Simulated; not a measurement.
# Collinear magnetic orders of CaNi5H, part 2 of 2

Wanted: the moments of CaNi5H and the energy of each order that was tried.

Plane-wave spin-polarised DFT; first run at PBEsol; each input names its own settings.

So far. Step 3 (Order 2, typed as ferri ++−−−): The run ends ferromagnetic, with moments up to 0.352 μB; some typed moments turned over. Step 4 (Start 3: antiferro q=(0,0,1/2) +−+−+−+−+−): The run ends non-magnetic by the rule used here (no moment over 0.15 μB; the largest is 0.000), 0.847 meV an atom above the first run in free energy.

## Step 5: Order 4, typed as antiferro q=(0,1/2,0) +−+−+−−+−+

Level of this step: PBEsol; plane-wave spin-polarised DFT, collinear, default PAW files, self-consistent single point.

The cell is doubled to 14 atoms to hold this order.

This run holds the same structure in another cell (b 4.972 → 9.944 Å, c 7.949 → 3.975 Å).

Input file input.yaml:

```yaml
crystal:
  lattice:
    - [4.285747, -2.520584, 0.0]
    - [8.571494, 5.041168, 0.0]
    - [-0.074637, 0.0, 3.973997]
  atoms:
    - { symbol: Ca, position: [0.996049, 0.4980245, 0.020191] }
    - { symbol: Ca, position: [0.996049, 0.9980245, 0.020191] }
    - { symbol: Ni, position: [0.34019, 0.170095, 0.988446], spin: 1.0 }
    - { symbol: Ni, position: [0.34019, 0.670095, 0.988446], spin: -1.0 }
    - { symbol: Ni, position: [0.661921, 0.3309605, 0.990241], spin: 1.0 }
    - { symbol: Ni, position: [0.661921, 0.8309605, 0.990241], spin: -1.0 }
    - { symbol: Ni, position: [0.500292, 0.250146, 0.487486], spin: 1.0 }
    - { symbol: Ni, position: [0.500292, 0.750146, 0.487486], spin: -1.0 }
    - { symbol: Ni, position: [0.991821, 0.2555075, 0.482793], spin: -1.0 }
    - { symbol: Ni, position: [0.991821, 0.7555075, 0.482793], spin: 1.0 }
    - { symbol: Ni, position: [0.511015, 0.4959105, 0.482793], spin: -1.0 }
    - { symbol: Ni, position: [0.511015, 0.9959105, 0.482793], spin: 1.0 }
    - { symbol: H, position: [0.202886, 0.101443, 0.694145] }
    - { symbol: H, position: [0.202886, 0.601443, 0.694145] }
magnetization:
  spin_polarized: true
kpoints:
  mp_grid: { grid: [10, 5, 10] }
hamiltonian:
  xc: pbesol
scf:
  occupations: { method: fermi_dirac, width: 0.1 }
  lower_state_search: "off"
checkpoint:
  write: ground.run
  compress: false
  write_wavefunctions: false
  write_every: 100000
```

Started as:

```console
$ dft run input.yaml --threads 4 --pin off --max-ram 8192MiB --backend cpu --events-out ev --progress --plain --runs-dir out
```

Numbers of over 12 decimals in the logs are rounded to 6 here.

Output:

```text
Engine: dft, aarch64-unknown-linux-gnu
Pseudopotentials: kind: paw
Pseudopotential: Ca, paw, valence charge 10, recommended cutoff 420 eV (normal), Ca.paw
Pseudopotential: Ni, paw, valence charge 18, recommended cutoff 420 eV (normal), Ni.paw
Pseudopotential: H, paw, valence charge 1, recommended cutoff 420 eV (normal), H.paw
Functional definition: PBEsol
  exchange = pbesol_x
  correlation = pbesol_c
Crystal: 14 atoms, lattice volume = 171.718 Å³
Basis set: ecut = 420 eV, 3365 PW (Γ)
[...]
SCF iter  23: F=—  HF=-61670.022024 eV  |F-HF|=—  |Δ(HF+E_count)|=   1.15e-3  Δρ=9.18e-4 (↑9.18e-4 ↓9.18e-4)  dr2=2.60e-3  dr2_m=5.59e-4  M=0.000 μB ∫|m|=0.340 μB  β_m=0.64  ethr=2.43e-6  ⟨swp⟩=2.1  Hψ=37686  notcnv=0  defer=2936
SCF iter  24: F=—  HF=-61670.022348 eV  |F-HF|=—  |Δ(HF+E_count)|=   3.25e-4  Δρ=1.05e-3 (↑1.05e-3 ↓1.05e-3)  dr2=4.35e-3  dr2_m=4.41e-4  M=0.000 μB ∫|m|=0.267 μB  β_m=0.82  ethr=1.29e-6  ⟨swp⟩=2.1  Hψ=38155  notcnv=0  defer=2936
SCF iter  25: F=—  HF=-61670.023802 eV  |F-HF|=—  |Δ(HF+E_count)|=   1.45e-3  Δρ=2.39e-3 (↑2.39e-3 ↓2.39e-3)  dr2=3.12e-2  dr2_m=2.21e-4  M=0.000 μB ∫|m|=0.236 μB  β_m=0.18  ethr=1.29e-6  ⟨swp⟩=2.0  Hψ=53233  notcnv=0  defer=2936  recentre
```

Wall time 6.5 min (4 threads of Arm Neoverse V1, shared host); peak memory 5.1 GiB.

Residual by cycle:

cycle, log10 residual and a bar from the least value:
```
        1        0.9 ##############################
        3        0.7 ############################
        5        0.1 #######################
        8       -0.6 #################
       10       -1.3 ###########
       12        0.6 ###########################
       14       -1.7 #######
       16       -2.1 ####
       18       -1.5 #########
       21       -1.5 #########
       23       -2.6 
       25       -1.5 #########
```

The run was cut off at its time limit.

After 25 cycles the residual stands at 0.031.

## Step 6: Start 5: antiferro q=(1/2,1/2,1/2) +−+−+−−+−+

The density is converged from the given moments; the state reached depends on that start.

The cell is doubled to 14 atoms to hold this order.

This run holds the same structure in another cell (a 4.972 → 9.944 Å, b 4.972 → 8.571 Å, c 7.949 → 6.315 Å, α 90.9 → 48.2°, β 90.9 → 39.0°, γ 60.9 → 30.5°).

Input file input.yaml:

```yaml
crystal:
  lattice:
    - [8.571494, -5.041168, 0.0]
    - [8.571494, 0.0, 0.0]
    - [4.21111, -2.520584, 3.973997]
  atoms:
    - { symbol: Ca, position: [0.9899045, 0.996049, 0.020191] }
    - { symbol: Ca, position: [0.4899045, 0.996049, 0.020191] }
    - { symbol: Ni, position: [0.505777, 0.34019, 0.988446], spin: 1.0 }
    - { symbol: Ni, position: [0.005777, 0.34019, 0.988446], spin: -1.0 }
    - { symbol: Ni, position: [0.5048795, 0.661921, 0.990241], spin: 1.0 }
    - { symbol: Ni, position: [0.0048795, 0.661921, 0.990241], spin: -1.0 }
    - { symbol: Ni, position: [0.756257, 0.500292, 0.487486], spin: 1.0 }
    - { symbol: Ni, position: [0.256257, 0.500292, 0.487486], spin: -1.0 }
    - { symbol: Ni, position: [0.9990065, 0.511015, 0.482793], spin: -1.0 }
    - { symbol: Ni, position: [0.4990065, 0.511015, 0.482793], spin: 1.0 }
    - { symbol: Ni, position: [0.5182005, 0.991821, 0.482793], spin: -1.0 }
    - { symbol: Ni, position: [0.0182005, 0.991821, 0.482793], spin: 1.0 }
    - { symbol: H, position: [0.6529275, 0.202886, 0.694145] }
    - { symbol: H, position: [0.1529275, 0.202886, 0.694145] }
magnetization:
  spin_polarized: true
kpoints:
  mp_grid: { grid: [5, 10, 10] }
hamiltonian:
  xc: pbesol
scf:
  occupations: { method: fermi_dirac, width: 0.1 }
  lower_state_search: "off"
checkpoint:
  write: ground.run
  compress: false
  write_wavefunctions: false
  write_every: 100000
```

Output:

```text
[...]
Crystal: 14 atoms, lattice volume = 171.718 Å³
Basis set: ecut = 420 eV, 3367 PW (Γ)
Bands: 128, of which v1, the nominal top of the filled ones, is band 101 counted from 1 (100 counted from 0)
Symmetry: 2 space group operations
[...]
k-points: 141 of 500 (time reversal used)
[...]
Starting moments: Σ|m| = 10 μB on 10 of 14 sites
[...]
Free energy (F): -61670.022561 eV
[...]
Internal energy: -61669.445452 eV  (E = F + TS)
E sigma→0 (E₀):  -61669.734007 eV
Entropy (-TS):   -0.577109 eV (-41.222 meV/atom)
Fermi energy:    13.564855 eV
[...]
[key lines of the parts left out:]
SCF converged after 33 iterations
Magnetization: 0.0000 μB (101.0000 up, 101.0000 down)
```

Elapsed: 5 min, on 4 threads; peak memory 3.3 GiB; 20 min of CPU time.

The run ends non-magnetic by the rule used here (no moment over 0.15 μB; the largest is 0.000), 0.846 meV an atom above the first run in free energy.

## Step 7: Energies of the orders

Lowest of the starts tried; no proof of the ground state; «order kept» is no where a typed moment turned over or fell under 0.15 μB. Ranking, by row:

```csv
typed order,final state,order kept,energy over the lowest (meV an atom),energy (meV a magnetic atom),largest moment (μB),net moment (μB a cell),atoms
ferri ++---,ferromagnetic,no,0,0,0.352,-1.29,7
ferro +++++,ferromagnetic,yes,0,0,0.352,1.29,7
"antiferro q=(1/2,1/2,1/2) +-+-+--+-+",non-magnetic,no,0.846,1.185,0,0,14
"antiferro q=(0,0,1/2) +-+-+-+-+-",non-magnetic,no,0.847,1.185,0,0,14
```

## Step 8: What came out

```yaml
lowest_state_found: ferromagnetic (typed ferri ++−−−)
largest_site_moment_in_that_state: 0.352 μB
net_moment_a_cell_in_that_state: -1.29 μB
next_state: non-magnetic, 1.18 meV a magnetic atom higher
```

**Reading.** Of the runs that finished, the ferromagnetic state from the start «ferri ++−−−» lies lowest, with moments up to 0.352 μB, 1.2 meV a magnetic atom below the next, a non-magnetic state. That difference is the free energy gained by forming the moments at this smearing; at zero width it is larger. 3 of 4 starts lost or turned typed moments, so their energies belong to the state reached, not the one typed. Not in the ranking, since the run did not finish: «antiferro q=(0,1/2,0) +−+−+−−+−+». These are free energies at a smearing of 0.1 eV; extrapolated to zero width the step to the next state is 4.07 meV a magnetic atom.

What this leaves open: Only free energies at a smearing of 0.1 eV are compared; with states at the Fermi level the differences shift at zero width. Only 2 distinct collinear end states were compared; further patterns, canted and longer-period orders are not in the ranking. The cell is a computed entry of a database, at its computed volume; whether it is the phase that this substance takes at low temperature was not checked, so the results belong to this structure alone. The program's own search for lower states was off in the run that this rests on.

[Logs and program files are shortened in this print: banners, set-up blocks, solver, clock and traceback lines can be left out without a mark of their own.]

[Logs are printed without paths, hosts, clocks, repeated set-up lines and the standing remarks that a program may print on its own settings, such as how far it seeks lower states.]

[Hosts, paths, dates, database ids (printed as entryN), source tags and the programs' standing remarks are cut or masked in the printed files.]

[Where a cell is said to come from a database of computed structures, the database is the Materials Project.]
